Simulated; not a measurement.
# The vacancy V_O in ThSiO4 (I4_1/amd) at charge −1, part 2 of 2

Wanted: the geometry of V_O at charge −1 in ThSiO4 (I4_1/amd), and the states that it brings. We take a cell of 96 host atoms with 1 O taken out.

Plane-wave PAW DFT, PBEsol; relaxation and single points of a defect supercell at fixed charge in a uniform background.

So far: The starting structure; Geometry, PBEsol.

## (3) Single point on the relaxed structure

Level of this step: plane-wave PAW DFT, PBEsol; single point of a supercell at fixed charge in a uniform background; PAW set soft_1.

The energy is taken again at one point at (¼, ¼, ¼), on the same structure. This run also reports how far each state near the gap is spread, and the spin density at the nuclei.

The sampling is now one point at (¼, ¼, ¼).

Input file qm1_M1.semi/input.yaml:

```yaml
crystal:
  checkpoint: "../qm1_M1.relax.run"
  host: checkpoint
total_charge: -1
basis:
  ecutwfc: 420
  xc_grid: 2
hamiltonian:
  xc: pbesol
  pseudopotentials: { kind: paw, paw: { folder: soft_1 }, xc_functional: pbe }
kpoints:
  mp_grid: { grid: [1, 1, 1], shift: [0.25, 0.25, 0.25] }
magnetization:
  spin_polarized: true
  initial_magnetization: 1
  spin_locking: { lock_magnetization: hard }
scf:
  occupations: { method: fermi_dirac, width: 0.01 }
  max_iter: 100
output:
  forces: true
  charged_corrections:
    epsilon: [3.7, 3.7, 3.93]
    static_epsilon: [13.49, 13.49, 12.0]
    defect_position: [0.583469, 0.672088, 0.588619]
  eigenvalues: true
  eigenstates: { localisation: true }
  populations: true
  efg: {}
  write_density: true
  write_potential: true
  volumetric_format: npy
checkpoint:
  read: "../qm1_M1.relax.run"
  write: "../qm1_M1.semi.run"
  compress: false
  write_wavefunctions: false
  write_every: 100000
```

Started as:

```console
> dft run input.yaml --threads 4 --pin off --max-ram 17899MiB --backend cpu --events-out ev --progress --plain --runs-dir out
```

Numbers of over 12 decimals in the logs are rounded to 6 here.

The log of the run:

```text
[...]
crystal.checkpoint: the structure is that of <dir>, a `relax` run, at its step 17: its result, under pbesol at a charge of -1 e; 95 atoms read, 0 with a starting moment; crystal.structure_sha256 for this input is
Th: projections on atomic orbitals take those of the free atom [Xe 4f14 5d10] 5f0 6s2 6p6 6d2 7s2, of charge +0.00 (hamiltonian.pseudopotentials.projection_atoms); [...]
Th: output.efg is read without spin–orbit coupling, which moves field gradients at and beside such atoms by some per cent and up to a factor of two; PAW files take it under magnetization.noncollinear and magnetization.spin_orbit
[...]
Crystal: 95 atoms, lattice volume = 1281.617 Å³
Basis set: ecut = 420 eV, 25017 PW (Γ), exchange–correlation on 160×160×160 points (8 copies of the dense FFT grid, shifted against one another)
Bands: 413, of which v1, the nominal top of the filled ones, is band 318 counted from 1 (317 counted from 0)
Symmetry: 1 space group operations
[...]
k-points: 1
[...]
Stability of the state it starts from, as read at its close in the collinear treatment: not read negative (Ritz values of 1 − χ₀K, real part plus size of imaginary part, from 0.76 to 0.86, by its mixing steps under no symmetry); [...]
Starting moments: Σ|m| = 1 μB on 95 of 95 sites; this step starts from the density that it was given
[...]
iter 1 solved again at ethr=1.23e-6 eV; its pass at ethr=3.10e-3 eV (dr2=7.84e-3 eV) is discarded
[...]
SCF iter   8: F=-254412.283582 eV  HF=-254412.283582 eV  |F-HF|=1.51e-9  |Δ(HF+E_count)|=   1.80e-8  Δρ=3.40e-7 (↑3.40e-7 ↓2.68e-7)  dr2=5.29e-9  dr2_m=1.53e-10  M=1.000 μB ∫|m|=1.080 μB  ethr=4.52e-12  ⟨swp⟩=9.5  Hψ=4658  notcnv=0
SCF 1 converged in 8 iterations: F = -254412.283582 eV  dr2 = 5.29e-9
[...]
SCF converged after 8 iterations
[...]
Magnetization: 1.0000 μB (318.0000 up, 317.0000 down)
Absolute magnetization: 1.0806 μB (∫|ρ↑−ρ↓|, with the PAW one-centre terms)
[...]
Per-site moments (μB) at R_I (Å): [(0.00168015, 0.972562), (0.00376595, 0.961545), (0.000273523, 0.676051), [... 92 left out ...]
Free energy (F): -254412.283582 eV
[...]
Internal energy: -254412.283581 eV  (E = F + TS)
E sigma→0 (E₀):  -254412.283582 eV
Entropy (-TS):   -0.000001 eV (-0.000 meV/atom)
Fermi energy:    12.396268 (↑ 12.396268, ↓ 11.016276) eV
[...]
--- Forces (eV/Å), atoms counted from 1 ---
  atom   1  Th     0.00910220     0.00191116     0.00825128
  atom   2  Th     0.00685665    -0.00791763    -0.00523764
  [... 6 atoms left out ...]
  atom   9  O     -0.00261726    -0.00408926    -0.00082667
  [... 32 atoms left out ...]
  atom  42  O     -0.00071758    -0.00113729     0.02043781
  [... 13 atoms left out ...]
  atom  56  O      0.01135907     0.00285538    -0.00903961
  [... 15 atoms left out ...]
  atom  72  O     -0.00250882    -0.00583886     0.01018370
  [... 12 atoms left out ...]
  atom  85  Th    -0.04067279     0.00436967     0.05613239
  atom  86  Th     0.03868573     0.01173764     0.03432185
  atom  87  Si    -0.00464706     0.00705561    -0.02038713
  [... 1 atom left out ...]
  atom  89  O      0.00781075    -0.03658885     0.00387205
  atom  90  O     -0.00592631    -0.00866137     0.02687480
  [... 3 atoms left out ...]
  atom  94  O     -0.01633779    -0.00649738    -0.02834512
  [... 1 atom left out ...]
  max |Σ_I F_I| component: 1.42e-5 eV/Å
--- PAW observables at the nuclei: V_zz in 10²¹ V/m², potentials from the cell's mean, atoms counted from 1 ---
  [... 16 lines on atoms farther from the defect left out ...]
  atom   9  O  V_zz =    +4.963393   η = 0.1511   by run symmetry: allowed
            electrostatic potential = -626.103478 V   contact ρ = 2147.033811 e/Å³   contact ρ_s (e/Å³): all electrons +0.152189, valence +0.151919
  [... 64 lines on atoms farther from the defect left out ...]
  atom  42  O  V_zz =    +4.887380   η = 0.1320   by run symmetry: allowed
[...]
atom  56  O  V_zz =    +4.844498   η = 0.0522   by run symmetry: allowed
[...]
atom  72  O  V_zz =    +4.947973   η = 0.1538   by run symmetry: allowed
[...]
atom  85  Th V_zz =   +25.511456   η = 0.7723   by run symmetry: allowed
[...]
atom  86  Th V_zz =   +40.642189   η = 0.3812   by run symmetry: allowed
[...]
atom  87  Si V_zz =    -5.940890   η = 0.0323   by run symmetry: allowed
[...]
atom  89  O  V_zz =    +4.806881   η = 0.0625   by run symmetry: allowed
[...]
atom  90  O  V_zz =    +4.886600   η = 0.1422   by run symmetry: allowed
[...]
atom  94  O  V_zz =    +5.139124   η = 0.0841   by run symmetry: allowed
[...]
F Makov-Payne    = n/a  (the rows are of the electrons' constant alone; dft place-levels tells what screens the charge)
[...]
--- Band table (eV) ---
[...]
--- Löwdin populations: 95 sites ---
  site symbol       q [e]    m [muB]
     0     Th     10.8342     0.0031
     1     Th     10.8439     0.0065
  [... 6 atoms left out ...]
     8      O      6.5872     0.0068
  [... 32 atoms left out ...]
    41      O      6.6167     0.0020
  [... 13 atoms left out ...]
    55      O      6.5786    -0.0010
  [... 15 atoms left out ...]
    71      O      6.5862     0.0076
  [... 12 atoms left out ...]
    84     Th     11.0314     0.3277
    85     Th     10.9794     0.3401
    86     Si      3.0928     0.0946
  [... 1 atom left out ...]
    88      O      6.6105     0.0051
    89      O      6.6172     0.0027
  [... 3 atoms left out ...]
    93      O      6.6130    -0.0027
  [... 1 atom left out ...]
  spilling = 0.007295 (of n_electrons = 635.000000)
```

The job ended after 2.7 min (4 threads of Arm Neoverse V1, shared host; peak memory 5 GiB; 11 min of CPU time).

The column dr2 measures how far the density is from self-consistency, as an energy; F and HF (Harris–Foulkes) agree once it is small.

Under PBEsol at one point at (¼, ¼, ¼) the largest force component on this structure is 0.06 eV/Å.

From eigenstates.tsv, first k-point; energies on the run's zero. The participation number counts the atoms that a state is spread over, of 95; bands count from 0.

```
spin  band  energy (eV)  occupation  participation  largest share on  share
down   311        7.240        1.00           15.8               O72   0.15
down   312        7.293        1.00           34.6               O91   0.07
down   313        7.321        1.00           34.2               O17   0.07
down   314        7.326        1.00           40.4               O69   0.05
down   315        7.354        1.00           18.0               O56   0.14
down   316        9.396        1.00            4.1              Si87   0.47
down   317       12.636        0.00           13.2              Th86   0.21
down   318       12.695        0.00           21.5              Th86   0.12
down   319       12.714        0.00           12.7              Th50   0.18
down   320       12.728        0.00           19.3               Th1   0.12
down   321       12.748        0.00           24.9              Th86   0.07
  up   312        7.291        1.00           34.7               O91   0.07
  up   313        7.320        1.00           34.1               O17   0.07
  up   314        7.323        1.00           40.3               O69   0.05
  up   315        7.350        1.00           19.4               O56   0.13
  up   316        9.224        1.00            4.4              Si87   0.44
  up   317       12.272        1.00            8.5              Th86   0.23
  up   318       12.521        0.00            6.3              Th86   0.35
  up   319       12.709        0.00           12.9              Th50   0.18
  up   320       12.717        0.00           16.8               Th1   0.14
  up   321       12.728        0.00           22.0              Th37   0.09
  up   322       12.740        0.00           20.8              Th73   0.09
```

Under PBEsol at one point at (¼, ¼, ¼), the highest filled state is spin up, spread over 9 of 95 atoms, and the lowest empty one, 0.25 eV above it, is spin up, spread over 6 of 95 atoms.

Valence electrons by atom (Löwdin), nearest atoms first, with the excess over far atoms of the same element, which can also hold differences between inequivalent host sites (the log counts sites from 0):

```
atom  distance from the centre (Å)  electrons  excess
Si87                          1.36      3.093   0.665
Th86                          2.29     10.979   0.144
Th85                          2.39     11.031   0.196
 O56                          2.45      6.579  -0.046
  O9                          2.73      6.587  -0.038
 O72                          2.73      6.586  -0.039
 O94                          2.81      6.613  -0.012
 O42                          3.07      6.617  -0.008
```

The largest moments in the atoms' spheres: Th86 0.12, Th85 0.12, Th37 0.01, Th50 0.01, Th73 0.01, Th74 0.01 μB.

Contact couplings A = (2/3) μ0 ge μB gN μN ρs / (2S h), for each element's most abundant magnetic isotope:

```
atom  isotope  distance from the centre (Å)  contact spin density (e/Å³)  A (MHz)
Si87     29Si                          1.36                       -0.487     64.1
Th86    229Th                          2.29                        -1.17    -25.0
Th85    229Th                          2.39                        -1.13    -24.1
 O72      17O                          2.73                        0.173    -15.5
  O9      17O                          2.73                        0.152    -13.7
Th50    229Th                          4.79                       -0.212     -4.5
 O34      17O                          3.64                       0.0312     -2.8
 O93      17O                          3.63                       0.0302     -2.7
 O79      17O                          3.13                       0.0292     -2.6
Th13    229Th                          4.34                       -0.123     -2.6
```

Spin density in the ac plane at fractional y = 0.672, through the centre, with atoms of Si and O within 0.45 Å of it.

Values in units of 1e-2 e/Å³, 13 rows by 16 columns, each cell a mean:
```
 0.0  0.0  0.0  0.0  0.0  0.0  0.0  0.0  0.0  0.0  0.1  0.1  0.0  0.0  0.0  0.0
 0.0  0.0  0.0  0.0  0.0  0.0  0.0  0.0  0.0  0.1  0.1  0.1  0.0  0.0  0.0  0.0
 0.0  0.0  0.0  0.0  0.0  0.0  0.0  0.0  0.3  0.1  0.4  0.3  0.0  0.0  0.0  0.0
 0.0  0.0  0.0  0.0  0.0  0.0  0.0  0.0  0.0  0.8  1.6  1.1  0.3  0.2  0.1  0.1
 0.0  0.0  0.0  0.0  0.0  0.2  0.1  0.1 -0.1  0.7  2.5  2.4  0.4  0.3  0.2  0.2
 0.0  0.0  0.0  0.0  0.1  0.1  0.3  1.2  1.3  0.4  1.3  3.0  0.4  0.1  0.0  0.0
 0.0  0.0  0.1  0.1  0.1  0.2  0.6  1.7  2.9  3.0  1.2  0.3  1.2  0.3  0.0  0.0
 0.0  0.0  0.0  0.0  0.0  0.0  0.2  0.6  1.0  1.1  0.9  0.4  0.0  0.0  0.0  0.0
 0.0  0.0  0.0  0.0  0.0  0.0  0.0  0.2  0.4  0.0  0.4  0.2  0.0  0.0  0.0  0.0
 0.0  0.0  0.0  0.0  0.0  0.0  0.0  0.0  0.2  0.1  0.0  0.0  0.0  0.0  0.0  0.0
 0.0  0.0  0.0  0.0  0.0  0.0  0.0  0.1  0.1  0.0  0.0  0.0  0.0  0.0  0.0  0.0
 0.0  0.0  0.0  0.0  0.0  0.0  0.0  0.0  0.0  0.0  0.0  0.0  0.0  0.0  0.0  0.0
 0.0  0.0  0.0  0.0  0.0  0.0  0.0  0.0  0.0  0.0  0.0  0.0  0.0  0.0  0.0  0.0
```
Columns run along a (11.9 Å), rows up along c (11.9 Å). Atoms in or near the plane, at fractional coordinates: Si at (0.37, 0.25), O at (0.08, 0.09), O at (0.37, 0.16), O at (0.05, 0.34), O at (0.29, 0.34), Si at (0.37, 0.75), O at (0.08, 0.59), O at (0.37, 0.66), O at (0.05, 0.84), O at (0.29, 0.84), Si at (0.87, 0.25), O at (0.58, 0.09), O at (0.87, 0.16), O at (0.55, 0.33) and more.

Electrostatic potential energy in the ac plane at fractional y = 0.672, through the centre, with atoms of Si and O within 0.45 Å of it. With pseudopotentials it is smooth inside the atoms' cores, unlike the true potential.

Ten even steps from '0' (-30 eV) to '9' (15 eV), each cell a mean:
```
999862001579999999987400036899999
999862014789999999987400257899999
878876567633899998788655774258999
214888888312776741278888862147677
016999999766311411389999986652124
789999999984101577999999999721026
999999999985335899999999999742468
999999999972258999999999999522789
985359999830179999999999998203899
940028998865799999999999898668999
941268766789999999999876678899999
998875212579999999998631147899999
999862001579999999987300037899999
999862013689999999987300268899999
878876567634899998888656774259999
214888888312777752379888861157677
016999999756311410389999986652133
689999999984101566899999999720036
999999999985235899999999999742478
999999999972258999999999998413789
985369999830179999744899996104899
930028998865799997100699988568999
941268766789999996214876678899999
998875212579999999888742146899999
```
Columns run along a (11.9 Å; values clipped at the 3rd and 97th percentile), rows up along c (11.9 Å). Atoms in or near the plane, at fractional coordinates: Si at (0.37, 0.25), O at (0.08, 0.09), O at (0.37, 0.16), O at (0.05, 0.34), O at (0.29, 0.34), Si at (0.37, 0.75), O at (0.08, 0.59), O at (0.37, 0.66), O at (0.05, 0.84), O at (0.29, 0.84), Si at (0.87, 0.25), O at (0.58, 0.09), O at (0.87, 0.16), O at (0.55, 0.33) and more.

Valence density in the ac plane at fractional y = 0.672, through the centre, with atoms of Si and O within 0.45 Å of it. It is the smooth field of the valence electrons, not physical close to the nuclei.

Values in e/Å³, 13 rows by 16 columns, each cell a mean:
```
0.1 0.2 0.8 1.3 0.6 0.3 0.1 0.0 0.1 0.2 0.8 1.4 0.6 0.3 0.1 0.0
1.4 0.8 0.3 0.4 1.4 2.2 0.4 0.3 1.4 0.7 0.3 0.4 1.3 2.4 0.4 0.3
2.9 0.8 0.1 0.1 0.8 0.9 0.3 1.1 2.9 0.7 0.1 0.1 0.8 1.0 0.3 1.0
0.2 0.1 0.1 0.0 0.1 0.7 0.8 0.3 0.2 0.1 0.0 0.0 0.1 0.7 0.8 0.3
0.3 1.8 0.7 0.1 0.5 3.2 1.5 0.1 0.1 0.2 0.1 0.1 0.4 2.9 1.8 0.2
1.3 4.7 1.0 0.3 0.4 0.6 0.2 0.1 0.2 0.2 0.2 0.3 0.4 0.6 0.2 0.1
0.2 0.3 0.6 1.2 0.7 0.1 0.0 0.0 0.1 0.2 0.7 1.3 0.7 0.1 0.0 0.0
0.3 0.3 0.6 0.9 0.7 0.9 0.2 0.1 0.2 0.3 0.7 0.9 0.7 1.0 0.2 0.1
3.1 1.0 0.1 0.2 1.7 2.2 0.4 0.8 2.9 1.0 0.1 0.2 1.6 2.2 0.4 0.8
1.1 0.2 0.0 0.1 0.3 0.4 0.3 0.8 1.3 0.3 0.0 0.1 0.2 0.4 0.3 0.7
0.1 0.3 0.2 0.0 0.3 2.0 1.4 0.2 0.1 0.3 0.2 0.0 0.3 2.0 1.4 0.2
1.1 4.8 1.2 0.1 0.5 2.2 0.8 0.1 1.1 4.7 1.2 0.1 0.5 2.1 0.7 0.1
0.8 1.8 0.5 0.7 0.5 0.2 0.0 0.1 0.8 1.9 0.6 0.7 0.5 0.2 0.0 0.1
```
Columns run along a (11.9 Å), rows up along c (11.9 Å). Atoms in or near the plane, at fractional coordinates: Si at (0.37, 0.25), O at (0.08, 0.09), O at (0.37, 0.16), O at (0.05, 0.34), O at (0.29, 0.34), Si at (0.37, 0.75), O at (0.08, 0.59), O at (0.37, 0.66), O at (0.05, 0.84), O at (0.29, 0.84), Si at (0.87, 0.25), O at (0.58, 0.09), O at (0.87, 0.16), O at (0.55, 0.33) and more.

From the caveats of place-levels on the PBEsol run of this state at one point at (¼, ¼, ¼), each cut to its opening words:

- charge −1 (1 μB): how wide its charge is, is not read beside other atoms or cores, and a band state would take no correction
- charge −1 (1 μB): its displacements don't fall off away from the defect: farther atoms stand 0.011 Å off the host's places

## (4) Outcome

```
charge                                                                 : −1
total moment                                                           : 1.00 μB, locked in the input
energy gained in the first finished relaxation of this state as set up : 2.64 eV, from the randomly displaced start
largest displacement from the ideal sites                              : 0.29 Å
atoms nearest to the centre                                            : Si 1.36, Th 2.29, Th 2.39, O 2.45, O 2.73, O 2.73 Å
highest filled state at the first k-point                              : spin up, spread over 9 of 95 atoms
lowest empty state at the first k-point                                : 0.25 eV above it, spin up, spread over 6 of 95 atoms
largest moment in an atom's sphere                                     : 0.12 μB on Th86, 2.3 Å from the centre; 1 other comes within a tenth of that
largest contact hyperfine coupling                                     : 64 MHz (29Si, Si87)
```

At charge −1 the cell relaxes by 2.64 eV from its start (a figure that depends in part on that start) in its first finished relaxation; after the last one (PBEsol) atoms stand up to 0.29 Å from the ideal sites; at the first k-point the highest filled state is spread over 9 of 95 atoms and the lowest empty one lies 0.25 eV above it. place-levels (PBEsol) holds charge −1 at 1 μB, and puts (0/−1) at 5.00 eV above the valence top, with a gap of 4.99 eV. The energy fell by 2.645 eV from the randomly displaced start; against the sites as typed, Si87 ends farthest off, by 0.29 Å, once the mean shift is taken out. Limits: one k-point off the zone centre stands for the whole zone; PBEsol makes the gap too small and tends to spread out bound carriers; spin–orbit coupling, which can matter with heavy atoms, is left out.

[Logs are printed without paths, hosts, clocks, repeated set-up lines and the standing remarks that a program may print on its own settings, such as how far it seeks lower states.]

[Hosts, paths, dates, database ids (printed as entryN), source tags and the programs' standing remarks are cut or masked in the printed files.]

[A defect's name tells the site on which it was built; relaxed atoms can leave that site.]

[For some hosts the program warned that the k-mesh of the response run may be too coarse for force constants and the static dielectric constant; such warnings are not shown here.]
